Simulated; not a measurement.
**Charge state −2 of O_i (4-fold void) in SiO2 (P4_2/mnm)**

How does the lattice of SiO2 (P4_2/mnm) respond to O_i (4-fold void) at charge −2, and which states lie at the filling edge? The model is a cell of 96 host atoms with 1 O put in.

Calculated with an electronic-structure code; plane-wave PAW DFT, r2SCAN; relaxation and single points of a defect supercell at fixed charge in a uniform background.

**1. Set-up**

The cell holds 97 atoms: 32 Si and 65 O. Its edges and angles: a = 9.926 Å, b = 9.926 Å, c = 11.836 Å, α = 53.4°, β = 53.4°, γ = 73.2°. It derives from SiO2 (space group P4_2/mnm). Nearest the centre at fractional (0.688, 0.438, 0.562): O97 at 0.00 Å, O68 at 1.66 Å, O89 at 1.66 Å, O83 at 1.66 Å, O70 at 1.66 Å, Si62 at 2.20 Å, Si85 at 2.20 Å, Si52 at 2.20 Å. The cell carries charge −2.

Known beforehand: the electronic dielectric constant, (3.41, 3.41, 3.58), and the static one, (11.60, 11.60, 9.01), computed on the host (DFPT, PBEsol, on the r2SCAN cell), and a cell off the functional's own equilibrium shifts the ionic part.

The cell's shortest repeat is 9.9 Å.

The total moment is held at 2 μB.

**2. Relaxing the atoms, r2SCAN**

Random displacements of about 0.05 Å break the site symmetry at the start, so that the relaxation can reach a distorted minimum if there is one. Forces are taken at one point at (¼, ¼, ¼). The cell holds 2 electrons more than the neutral one, with a uniform background that keeps it neutral on the whole. The moment is locked at 2 μB to get this spin state; other moments, where tried, are runs of their own.

File qm2_M2.relax/input.yaml:

```yaml
crystal:
  lattice:
    - [0.0, 8.36959071, 5.3368095]
    - [8.36959071, 0.0, 5.3368095]
    - [8.36959071, 8.36959071, 0.0]
  atoms:
    - { symbol: Si, position: [0.0, 0.0, 0.0] }
    - { symbol: Si, position: [0.25, 0.25, 0.25] }
[... 5 atom lines left out ...]
    - { symbol: O, position: [0.25, 0.25, 0.09694833] }
    - { symbol: O, position: [0.02805167, 0.22194833, 0.375] }
[... 4 atom lines left out ...]
    - { symbol: Si, position: [0.25, 0.25, 0.75] }
[... 1 atom line left out ...]
    - { symbol: Si, position: [0.375, 0.375, 0.875] }
[... 1 atom line left out ...]
    - { symbol: O, position: [0.25, 0.25, 0.90305167] }
[... 3 atom lines left out ...]
    - { symbol: O, position: [0.27805167, 0.47194833, 0.625] }
[... 1 atom line left out ...]
    - { symbol: O, position: [0.47194833, 0.27805167, 0.625] }
[... 2 atom lines left out ...]
    - { symbol: Si, position: [0.125, 0.625, 0.125] }
[... 1 atom line left out ...]
    - { symbol: O, position: [0.0, 0.5, 0.15305167] }
[... 1 atom line left out ...]
    - { symbol: O, position: [0.0, 0.5, 0.34694833] }
[... 1 atom line left out ...]
    - { symbol: O, position: [0.02805167, 0.72194833, 0.375] }
[... 1 atom line left out ...]
    - { symbol: O, position: [0.22194833, 0.52805167, 0.375] }
[... 1 atom line left out ...]
    - { symbol: Si, position: [0.0, 0.5, 0.5] }
[... 3 atom lines left out ...]
    - { symbol: O, position: [0.0, 0.5, 0.65305167] }
[... 5 atom lines left out ...]
    - { symbol: O, position: [0.22194833, 0.52805167, 0.875] }
    - { symbol: O, position: [0.47194833, 0.77805167, 0.625] }
    - { symbol: Si, position: [0.5, 0.0, 0.0] }
[... 2 atom lines left out ...]
    - { symbol: Si, position: [0.875, 0.375, 0.375] }
[... 1 atom line left out ...]
    - { symbol: O, position: [0.75, 0.25, 0.40305167] }
[... 7 atom lines left out ...]
    - { symbol: Si, position: [0.75, 0.25, 0.75] }
    - { symbol: Si, position: [0.625, 0.125, 0.625] }
[... 1 atom line left out ...]
    - { symbol: O, position: [0.5, 0.0, 0.65305167] }
    - { symbol: O, position: [0.75, 0.25, 0.90305167] }
    - { symbol: O, position: [0.5, 0.0, 0.84694833] }
    - { symbol: O, position: [0.75, 0.25, 0.59694833] }
    - { symbol: O, position: [0.52805167, 0.22194833, 0.875] }
    - { symbol: O, position: [0.77805167, 0.47194833, 0.625] }
    - { symbol: O, position: [0.72194833, 0.02805167, 0.875] }
    - { symbol: O, position: [0.97194833, 0.27805167, 0.625] }
[... 1 atom line left out ...]
    - { symbol: Si, position: [0.75, 0.75, 0.25] }
[... 1 atom line left out ...]
    - { symbol: Si, position: [0.875, 0.875, 0.375] }
[... 1 atom line left out ...]
    - { symbol: O, position: [0.75, 0.75, 0.40305167] }
    - { symbol: O, position: [0.5, 0.5, 0.34694833] }
    - { symbol: O, position: [0.75, 0.75, 0.09694833] }
    - { symbol: O, position: [0.52805167, 0.72194833, 0.375] }
    - { symbol: O, position: [0.77805167, 0.97194833, 0.125] }
    - { symbol: O, position: [0.72194833, 0.52805167, 0.375] }
    - { symbol: O, position: [0.97194833, 0.77805167, 0.125] }
    - { symbol: Si, position: [0.5, 0.5, 0.5] }
[... 1 atom line left out ...]
    - { symbol: Si, position: [0.625, 0.625, 0.625] }
[... 1 atom line left out ...]
    - { symbol: O, position: [0.5, 0.5, 0.65305167] }
[... 1 atom line left out ...]
    - { symbol: O, position: [0.5, 0.5, 0.84694833] }
    - { symbol: O, position: [0.75, 0.75, 0.59694833] }
[... 1 atom line left out ...]
    - { symbol: O, position: [0.77805167, 0.97194833, 0.625] }
[... 2 atom lines left out ...]
    - { symbol: O, position: [0.6875, 0.4375, 0.5625] }
  host:
    repeats: [2, 2, 2]
    atoms:
      - { symbol: Si, position: [0.0, 0.0, 0.0] }
      - { symbol: Si, position: [0.5, 0.5, 0.5] }
      # ... 10 more atoms of the perfect host
total_charge: -2
basis:
  ecutwfc: 500
  xc_grid: 2
hamiltonian:
  xc: r2scan
  pseudopotentials: { kind: paw, paw: { folder: soft_1 } }
kpoints:
  mp_grid: { grid: [1, 1, 1], shift: [0.25, 0.25, 0.25] }
magnetization:
  spin_polarized: true
  initial_magnetization: 2
  spin_locking: { lock_magnetization: hard }
scf:
  occupations: { method: fixed }
  max_iter: 80
output:
  forces: true
  charged_corrections:
    epsilon: [3.41, 3.41, 3.58]
    static_epsilon: [11.6, 11.6, 9.01]
    defect_position: [0.6875, 0.4375, 0.5625]
relax:
  f_tol: 0.02
  max_steps: 80
  random_displacement: { amplitude: 0.05, seed: 9889 }
checkpoint:
  write: "../qm2_M2.relax.run"
  compress: false
  write_wavefunctions: true
  write_every: 100000
```

Command:

```console
> dft run input.yaml --threads 4 --pin off --max-ram 15073MiB --backend cpu --events-out ev --progress --plain --runs-dir out
```

Numbers of over 12 decimals in the logs are rounded to 6 here.

The program printed:

```text
[... repeated set-up lines and file paths are left out, and long positions are rounded to six places ...]
Warning: This run holds its total moment fixed (magnetization.spin_locking.lock_magnetization: hard) and mixes its density by anderson or broyden (scf.mixing.algorithm, typed or taken by auto). [...]
Engine: dft, aarch64-unknown-linux-gnu
Pseudopotentials: kind: paw
Pseudopotential: Si, paw, valence charge 4, recommended cutoff 500 eV (meta_gga), soft_1/Si.paw
Pseudopotential: O, paw, valence charge 6, recommended cutoff 500 eV (meta_gga), soft_1/O.paw
Functional definition: r2SCAN
  parameter k0 = 0.174
  parameter k1 = 0.065
  parameter a1 = 4.9479
  exchange = r2scan_x(k0 = k0, k1 = k1, a1 = a1)
  correlation = r2scan_c
Crystal: 97 atoms, lattice volume = 747.688 Å³
Basis set: ecut = 500 eV, 18959 PW (Γ), exchange–correlation on 150×150×180 points (8 copies of the dense FFT grid, shifted against one another)
Bands: 358, of which v1, the nominal top of the filled ones, is band 260 counted from 1 (259 counted from 0)
Symmetry: 1 space group operations
k-points: 1
Non-local potential: Si, projectors of the file, l = 0: 2, l = 1: 2, l = 2: 1
Non-local potential: O, projectors of the file, l = 0: 2, l = 1: 2, l = 2: 1
PAW form: soft (Blöchl's): semilocal exchange-correlation on the pseudo side does not see the compensation charge
PAW frozen core: Si, regenerated for the run's functional (the file was generated under x = pbe(κ = 0.804, μ = 0.219515), c = pbe(β = 0.066725))
PAW frozen core: O, regenerated for the run's functional (the file was generated under x = pbe(κ = 0.804, μ = 0.219515), c = pbe(β = 0.066725))
PAW one-centre angular grid: Si, 302 points (default); XC on 160 Gauss nodes
PAW one-centre angular grid: O, 302 points (default); XC on 160 Gauss nodes
Initial density: superposition of atomic densities (chi_scale 0.1, normalization cell, long waves kept (reshape's long-wave potential 0.17 eV rms))
Starting moments: Σ|m| = 2 μB on 97 of 97 sites
Initial wavefunctions: pseudopotential atomic-orbital guess
Functional: x = r2scan, c = r2scan; τ floored in thin density (d = 2e-4 eV/Å³)
SCF iter   1: F=—  HF=-57477.143604 eV  |F-HF|=—  |Δ(HF+E_count)|=         —  Δρ=7.29e-2 (↑7.29e-2 ↓7.24e-2)  dr2=1.28e2  dr2_τ=4.65e0  dr2_m=7.44e-1  M=2.000 μB ∫|m|=2.009 μB  β_m=1.20  ethr=3.10e-3  ⟨swp⟩=5.0  Hψ=2334  notcnv=0  defer=186
preconditioner: auto → Resta (q_TF=auto, 2.568 Å⁻¹)  ε∞=3.2  [insulator: Δε(μ)=0.690 eV  Ē_g=20.926 eV  n_scr=200 (ndim 8)  ℏωp=31.0 eV  f_vac=0.000  ε∞_Penn≈3.2]
spin=Collinear: Resta preconditioning applied to the charge; magnetization (m = ρ↑ − ρ↓) channel mixes plain (no charge-response kernel on spin).
SCF iter   2: F=—  HF=-57462.561114 eV  |F-HF|=—  |Δ(HF+E_count)|=    1.46e1  Δρ=3.99e-2 (↑3.98e-2 ↓3.99e-2)  dr2=3.85e1  dr2_τ=4.08e-1  dr2_m=9.15e-3  M=2.000 μB ∫|m|=2.113 μB  β_m=1.20  ethr=3.10e-3  ⟨swp⟩=4.0  Hψ=1275  notcnv=0  defer=188  κ⁻¹=1.0e0(r=1)
SCF iter   3: F=—  HF=-57462.084360 eV  |F-HF|=—  |Δ(HF+E_count)|=   4.77e-1  Δρ=1.88e-2 (↑1.88e-2 ↓1.88e-2)  dr2=4.43e0  dr2_τ=9.84e-2  dr2_m=9.26e-3  M=2.000 μB ∫|m|=2.121 μB  β_m=1.20  ethr=3.10e-3  ⟨swp⟩=3.5  Hψ=1165  notcnv=0  defer=188  κ⁻¹=6.5e-2(r=2)
SCF iter   4: F=—  HF=-57462.964354 eV  |F-HF|=—  |Δ(HF+E_count)|=   8.80e-1  Δρ=1.22e-2 (↑1.21e-2 ↓1.22e-2)  dr2=1.52e0  dr2_τ=4.51e-2  dr2_m=1.75e-3  M=2.000 μB ∫|m|=2.118 μB  β_m=1.20  ethr=8.51e-4  ⟨swp⟩=2.0  Hψ=646  notcnv=0  defer=188  κ⁻¹=9.6e-3(r=3)
SCF iter   5: F=—  HF=-57463.363391 eV  |F-HF|=—  |Δ(HF+E_count)|=   3.99e-1  Δρ=3.30e-3 (↑3.30e-3 ↓3.20e-3)  dr2=1.12e-1  dr2_τ=4.24e-3  dr2_m=1.34e-3  M=2.000 μB ∫|m|=2.128 μB  β_m=1.20  ethr=2.93e-4  ⟨swp⟩=4.0  Hψ=1142  notcnv=0  defer=192  κ⁻¹=1.6e-3(r=4)
SCF iter   6: F=—  HF=-57463.397417 eV  |F-HF|=—  |Δ(HF+E_count)|=   3.40e-2  Δρ=7.29e-4 (↑7.12e-4 ↓7.29e-4)  dr2=6.23e-3  dr2_τ=3.34e-4  dr2_m=2.18e-4  M=2.000 μB ∫|m|=2.127 μB  β_m=1.20  ethr=2.16e-5  ⟨swp⟩=3.5  Hψ=1094  notcnv=0  defer=192  κ⁻¹=3.0e-4(r=5)
SCF iter   7: F=—  HF=-57463.399313 eV  |F-HF|=—  |Δ(HF+E_count)|=   1.90e-3  Δρ=5.01e-4 (↑4.90e-4 ↓5.01e-4)  dr2=2.95e-3  dr2_τ=1.35e-4  dr2_m=1.09e-5  M=2.000 μB ∫|m|=2.125 μB  β_m=1.20  ethr=1.20e-6  ⟨swp⟩=2.0  Hψ=1021  notcnv=0  defer=192  κ⁻¹=1.5e-5(r=6)
SCF iter   8: F=—  HF=-57463.399690 eV  |F-HF|=—  |Δ(HF+E_count)|=   3.77e-4  Δρ=1.58e-4 (↑1.57e-4 ↓1.58e-4)  dr2=3.42e-4  dr2_τ=1.18e-5  dr2_m=5.42e-6  M=2.000 μB ∫|m|=2.125 μB  β_m=1.20  ethr=5.68e-7  ⟨swp⟩=2.0  Hψ=929  notcnv=0  defer=192  κ⁻¹=3.9e-6(r=7)
SCF iter   9: F=—  HF=-57463.399859 eV  |F-HF|=—  |Δ(HF+E_count)|=   1.69e-4  Δρ=6.57e-5 (↑5.73e-5 ↓6.57e-5)  dr2=5.91e-5  dr2_τ=7.92e-7  dr2_m=5.05e-7  M=2.000 μB ∫|m|=2.125 μB  β_m=1.20  ethr=6.57e-8  ⟨swp⟩=2.5  Hψ=1057  notcnv=0  defer=192  κ⁻¹=4.5e-7(r=8)
SCF iter  10: F=—  HF=-57463.399867 eV  |F-HF|=—  |Δ(HF+E_count)|=   7.26e-6  Δρ=3.70e-5 (↑2.89e-5 ↓3.70e-5)  dr2=1.32e-5  dr2_τ=2.20e-7  dr2_m=3.94e-7  M=2.000 μB ∫|m|=2.125 μB  β_m=1.20  ethr=1.14e-8  ⟨swp⟩=3.0  Hψ=993  notcnv=0  defer=192  κ⁻¹=2.1e-7(r=8)
SCF iter  11: F=-57463.399871 eV  HF=-57463.399869 eV  |F-HF|=1.46e-6  |Δ(HF+E_count)|=   2.85e-6  Δρ=2.25e-5 (↑1.62e-5 ↓2.25e-5)  dr2=3.70e-6  dr2_τ=6.67e-8  dr2_m=1.15e-7  M=2.000 μB ∫|m|=2.125 μB  ethr=1.92e-9  ⟨swp⟩=5.0  Hψ=1771  notcnv=0
SCF 1 converged in 11 iterations: F = -57463.399871 eV  dr2 = 3.70e-6
  greatest PAW one-centre occupation: 0.936 electrons in one spin orbital (limit 2), on the O atom at site 96 (counted from 0), in its partial waves of l = 0
relax step   1: F+E_penalty+E_count = -57463.39987087 eV  Δ(F+E_penalty+E_count) = +0.000e0 eV  max|allowed force component| = 1.232e1 eV/Å  Δτ_max = 0.0000 Å  (11 SCF iters, dr2 threshold 1.00e-5 eV, accepted)
[... the SCF cycles and remarks between the steps are left out from here to the last step ...]
relax step   2: F+E_penalty+E_count = -57472.44652309 eV  Δ(F+E_penalty+E_count) = -9.047e0 eV  max|allowed force component| = 6.784e0 eV/Å  Δτ_max = 0.1968 Å  (8 SCF iters, dr2 threshold 1.00e-4 eV, accepted)
relax step   3: F+E_penalty+E_count = -57476.53793159 eV  Δ(F+E_penalty+E_count) = -4.091e0 eV  max|allowed force component| = 1.572e0 eV/Å  Δτ_max = 0.1971 Å  (8 SCF iters, dr2 threshold 1.00e-4 eV, accepted)
relax step   4: F+E_penalty+E_count = -57477.56393926 eV  Δ(F+E_penalty+E_count) = -1.026e0 eV  max|allowed force component| = 1.205e0 eV/Å  Δτ_max = 0.2000 Å  (7 SCF iters, dr2 threshold 1.00e-4 eV, accepted)
[...]
relax step  11: F+E_penalty+E_count = -57478.88523817 eV  Δ(F+E_penalty+E_count) = -2.592e-3 eV  max|allowed force component| = 3.128e-2 eV/Å  Δτ_max = 0.0079 Å  (7 SCF iters, dr2 threshold 6.32e-7 eV, accepted)
SCF iter   1: F=—  HF=-57478.884642 eV  |F-HF|=—  |Δ(HF+E_count)|=         —  Δρ=8.27e-5 (↑8.01e-5 ↓8.27e-5)  dr2=9.89e-5  dr2_τ=2.04e-4  dr2_m=8.75e-6  M=2.000 μB ∫|m|=2.134 μB  β_m=1.20  ethr=1.73e-7  ⟨swp⟩=5.0  Hψ=1404  notcnv=0  defer=192
SCF iter   2: F=—  HF=-57478.885435 eV  |F-HF|=—  |Δ(HF+E_count)|=   7.93e-4  Δρ=5.42e-5 (↑5.37e-5 ↓5.42e-5)  dr2=5.30e-5  dr2_τ=5.38e-7  dr2_m=5.33e-8  M=2.000 μB ∫|m|=2.134 μB  β_m=1.20  ethr=1.90e-8  ⟨swp⟩=2.0  Hψ=1248  notcnv=0  defer=186  κ⁻¹=1.0e0(r=1)
SCF iter   3: F=—  HF=-57478.885427 eV  |F-HF|=—  |Δ(HF+E_count)|=   7.77e-6  Δρ=3.16e-5 (↑3.16e-5 ↓3.15e-5)  dr2=1.80e-5  dr2_τ=2.07e-7  dr2_m=2.27e-8  M=2.000 μB ∫|m|=2.134 μB  β_m=1.20  ethr=1.02e-8  ⟨swp⟩=2.0  Hψ=541  notcnv=0  defer=186  κ⁻¹=4.4e-2(r=2)
SCF iter   4: F=—  HF=-57478.885425 eV  |F-HF|=—  |Δ(HF+E_count)|=   1.68e-6  Δρ=8.71e-6 (↑8.70e-6 ↓8.71e-6)  dr2=1.09e-6  dr2_τ=2.42e-8  dr2_m=8.27e-9  M=2.000 μB ∫|m|=2.134 μB  β_m=1.20  ethr=3.46e-9  ⟨swp⟩=2.0  Hψ=962  notcnv=0  defer=186  κ⁻¹=1.6e-3(r=3)
SCF iter   5: F=—  HF=-57478.885425 eV  |F-HF|=—  |Δ(HF+E_count)|=   1.06e-7  Δρ=5.12e-6 (↑5.12e-6 ↓5.10e-6)  dr2=3.55e-7  dr2_τ=8.50e-9  dr2_m=2.09e-9  M=2.000 μB ∫|m|=2.134 μB  β_m=1.20  ethr=2.09e-10  ⟨swp⟩=2.0  Hψ=924  notcnv=0  defer=186  κ⁻¹=9.1e-4(r=4)
SCF iter   6: F=-57478.885425 eV  HF=-57478.885425 eV  |F-HF|=2.01e-9  |Δ(HF+E_count)|=   7.32e-8  Δρ=2.09e-6 (↑1.99e-6 ↓2.09e-6)  dr2=5.76e-8  dr2_τ=1.53e-9  dr2_m=5.50e-10  M=2.000 μB ∫|m|=2.134 μB  ethr=1.92e-11  ⟨swp⟩=2.0  Hψ=2172  notcnv=0
SCF 12 converged in 6 iterations: F = -57478.885425 eV  dr2 = 5.76e-8
relax step  12: F+E_penalty+E_count = -57478.88542546 eV  Δ(F+E_penalty+E_count) = -1.873e-4 eV  max|allowed force component| = 3.446e-3 eV/Å  Δτ_max = 0.0018 Å  (6 SCF iters, accepted)
NSCF: frozen V_eff on 1 k-points
the band table was solved once a step of the walk had ended and its energy, with any forces and stress, was formed, with the checks that follow a solve (3604 applications of the Hamiltonian). They found nothing against the state; [...]
iter 1 solved again at ethr=1.11e-11 eV; its pass at ethr=3.10e-3 eV (dr2=5.76e-8 eV) is discarded
SCF iter   1: F=—  HF=-57478.885425 eV  |F-HF|=—  |Δ(HF+E_count)|=         —  Δρ=2.09e-6 (↑2.00e-6 ↓2.09e-6)  dr2=5.76e-8  dr2_τ=1.53e-9  dr2_m=5.51e-10  M=2.000 μB ∫|m|=2.134 μB  β_m=1.20  ethr=1.11e-11  ⟨swp⟩=1.0  Hψ=1988  notcnv=0
SCF iter   2: F=-57478.885425 eV  HF=-57478.885425 eV  |F-HF|=5.51e-9  |Δ(HF+E_count)|=   4.10e-9  Δρ=1.41e-6 (↑1.40e-6 ↓1.41e-6)  dr2=2.79e-8  dr2_τ=6.90e-10  dr2_m=1.08e-11  M=2.000 μB ∫|m|=2.134 μB  ethr=1.11e-11  ⟨swp⟩=3.0  Hψ=1447  notcnv=0
SCF 13 converged in 2 iterations: F = -57478.885425 eV  dr2 = 2.79e-8
NSCF: frozen V_eff on 1 k-points
the band table was solved once a step of the walk had ended and its energy, with any forces and stress, was formed, with the checks that follow a solve (2297 applications of the Hamiltonian). They found nothing against the state; [...]
SCF converged after 2 iterations
Stability not checked: this state was not tested for a lower state beside it, because the mixer in use, unlike msr1, does not test its closes by its own steps (another_mixer; see scf.mixing.algorithm and scf.lower_state_search)
Magnetization: 2.0000 μB (261.0000 up, 259.0000 down)
Absolute magnetization: 2.1321 μB (∫|ρ↑−ρ↓|, with the PAW one-centre terms)
Spin contamination: 0.0053 ħ² per cell (⟨S²⟩ above its minimum at these occupations)
Per-site moments (μB) at R_I (Å): [(0.00564294, 0.702242), (0.00703586, 0.713915), (0.00850341, 0.718363), [... 94 left out ...]
Free energy (F): -57478.885425 eV
Harris-Foulkes:  -57478.885425 eV  (|F-HF|=5.51e-9)
Internal energy: -57478.885425 eV  (E = F + TS)
E sigma→0 (E₀):  -57478.885425 eV
Fermi energy:    15.526993 (↑ 16.993228, ↓ 10.276023) eV
--- Per-component energies (eV) ---
  E_band       = 767.752420
  E_kinetic    = 12940.371458
  E_local      = -19567.348957  (includes V_loc(G=0)·N_el)
  E_nonlocal   = 3997.267598
  E_hartree    = 7235.376310
  E_xc         = -6456.165274
  E_vxc        = -8505.455948  (∫ρ·V_xc dr)
  E_paw        = -27369.470153  (= ΣΔE_a)
  E_vpaw       = -3073.986247  (= ΣTr[D̂ρ^β])
  E_aug_tail   = 0.020035  (compensation charges beyond the density's cutoff)
  E_vtau       = 506.132261  (kinetic-family band-sum trace: ∫τ·v_τ [+ j·A + Jᵃ·Aᵃ] dr)
  E_ewald      = -28254.414410
  E_core_change = -4.522032  (= ΣΔE_core)
  E_smearing   = -0.000000  (= −TS)
  E_closure    = 0.000000  (closes the sum)
  E_deformation_potential = -38.674340  (in the stress; not in F)
  Σ components = -57478.885425   (vs F -57478.885425, Δ=0.00e0)
--- Forces (eV/Å), atoms counted from 1 ---
  atom   1  Si    -0.00023707    -0.00082457     0.00152956
  atom   2  Si    -0.00023531     0.00110808    -0.00085033
  [... 49 atoms left out ...]
  atom  52  Si     0.00238600    -0.00074138    -0.00062377
  [... 9 atoms left out ...]
  atom  62  Si    -0.00070704    -0.00001965    -0.00041260
  [... 5 atoms left out ...]
  atom  68  O     -0.00151348     0.00186389     0.00080977
  atom  69  O     -0.00054351     0.00092406     0.00036088
  atom  70  O      0.00045803     0.00000421     0.00072421
  [... 12 atoms left out ...]
  atom  83  O     -0.00077335    -0.00069543    -0.00033157
  [... 1 atom left out ...]
  atom  85  Si     0.00187314     0.00091281    -0.00338286
  [... 1 atom left out ...]
  atom  87  Si     0.00028624    -0.00032090    -0.00203731
  [... 1 atom left out ...]
  atom  89  O     -0.00103816    -0.00251474     0.00033119
  [... 7 atoms left out ...]
  atom  97  O     -0.00028701     0.00066844     0.00211445
  max |Σ_I F_I| component: 6.73e-3 eV/Å
--- Charged-cell corrections in eV (Makov–Payne, q = -2.000 e, ε = [11.600, 11.600, 9.010]) ---
  F (periodic)     = -57478.885425  (uncorrected; the corrections below are reported, never added to it)
  E_corr1          = +0.859523  (monopole, q²α_M/2ε̄L, of the cell on which ε is isotropic)
  F Makov-Payne    = -57478.025902  (F + E_corr1; no measured alignment; for a localised charge, not one spread in a band: unchecked)
  no potential alignment in this run, which stands beside a crystal: run the host's input off dft write-host-input, and read the two finished runs by dft place-levels (neither reads a slab, a wire or a sheet, whose cell leaves a vacuum)
--- Band table (eV) ---
  k-point 0 ↑: bands = ["-13.3259", "-12.6369", "-12.4313", "-12.4039", [... 350 left out ...] "24.1196", "24.1375", "24.1594", "24.2181"]
  k-point 0 ↓: bands = ["-13.2779", "-12.5687", "-12.3873", "-12.3273", [... 350 left out ...] "24.1686", "24.1843", "24.2065", "24.2666"]
--- Relaxed structure (12 steps of the walk, 11 accepted, 0 SCFs on fresh bases) ---
  F+E_penalty+E_count = -57478.88542546 eV   max|allowed force component| = 3.446e-3 eV/Å
  atoms:
    - { symbol: Si, position: [0.002100, 0.000496, -0.000614] }
    - { symbol: Si, position: [0.247890, 0.247946, 0.254925] }
    [... 49 atoms left out ...]
    - { symbol: Si, position: [0.862179, 0.386156, 0.377317] }
    [... 9 atoms left out ...]
    - { symbol: Si, position: [0.749284, 0.247191, 0.750964] }
    [... 5 atoms left out ...]
    - { symbol: O, position: [0.761529, 0.222004, 0.609876] }
    - { symbol: O, position: [0.525718, 0.222205, 0.876447] }
    - { symbol: O, position: [0.775548, 0.468514, 0.631521] }
    [... 12 atoms left out ...]
    - { symbol: O, position: [0.785746, 0.567782, 0.266017] }
    [... 1 atom left out ...]
    - { symbol: Si, position: [0.492840, 0.492714, 0.515520] }
    [... 1 atom left out ...]
    - { symbol: Si, position: [0.621545, 0.622325, 0.628764] }
    [... 1 atom left out ...]
    - { symbol: O, position: [0.475361, 0.506728, 0.671465] }
    [... 7 atoms left out ...]
    - { symbol: O, position: [0.680537, 0.462572, 0.488644] }
```

Elapsed: 8.4 min, on 4 threads of Arm Neoverse V2, shared host; peak memory 4.2 GiB; 33 min of CPU time.

(Part 1 of 2 ends here.)

[Logs are printed without paths, hosts, clocks, repeated set-up lines and the standing remarks that a program may print on its own settings, such as how far it seeks lower states.]

[Hosts, paths, dates, database ids (printed as entryN), source tags and the programs' standing remarks are cut or masked in the printed files.]

[A defect's name tells the site on which it was built; relaxed atoms can leave that site.]

[For some hosts the program warned that the k-mesh of the response run may be too coarse for force constants and the static dielectric constant; such warnings are not shown here.]
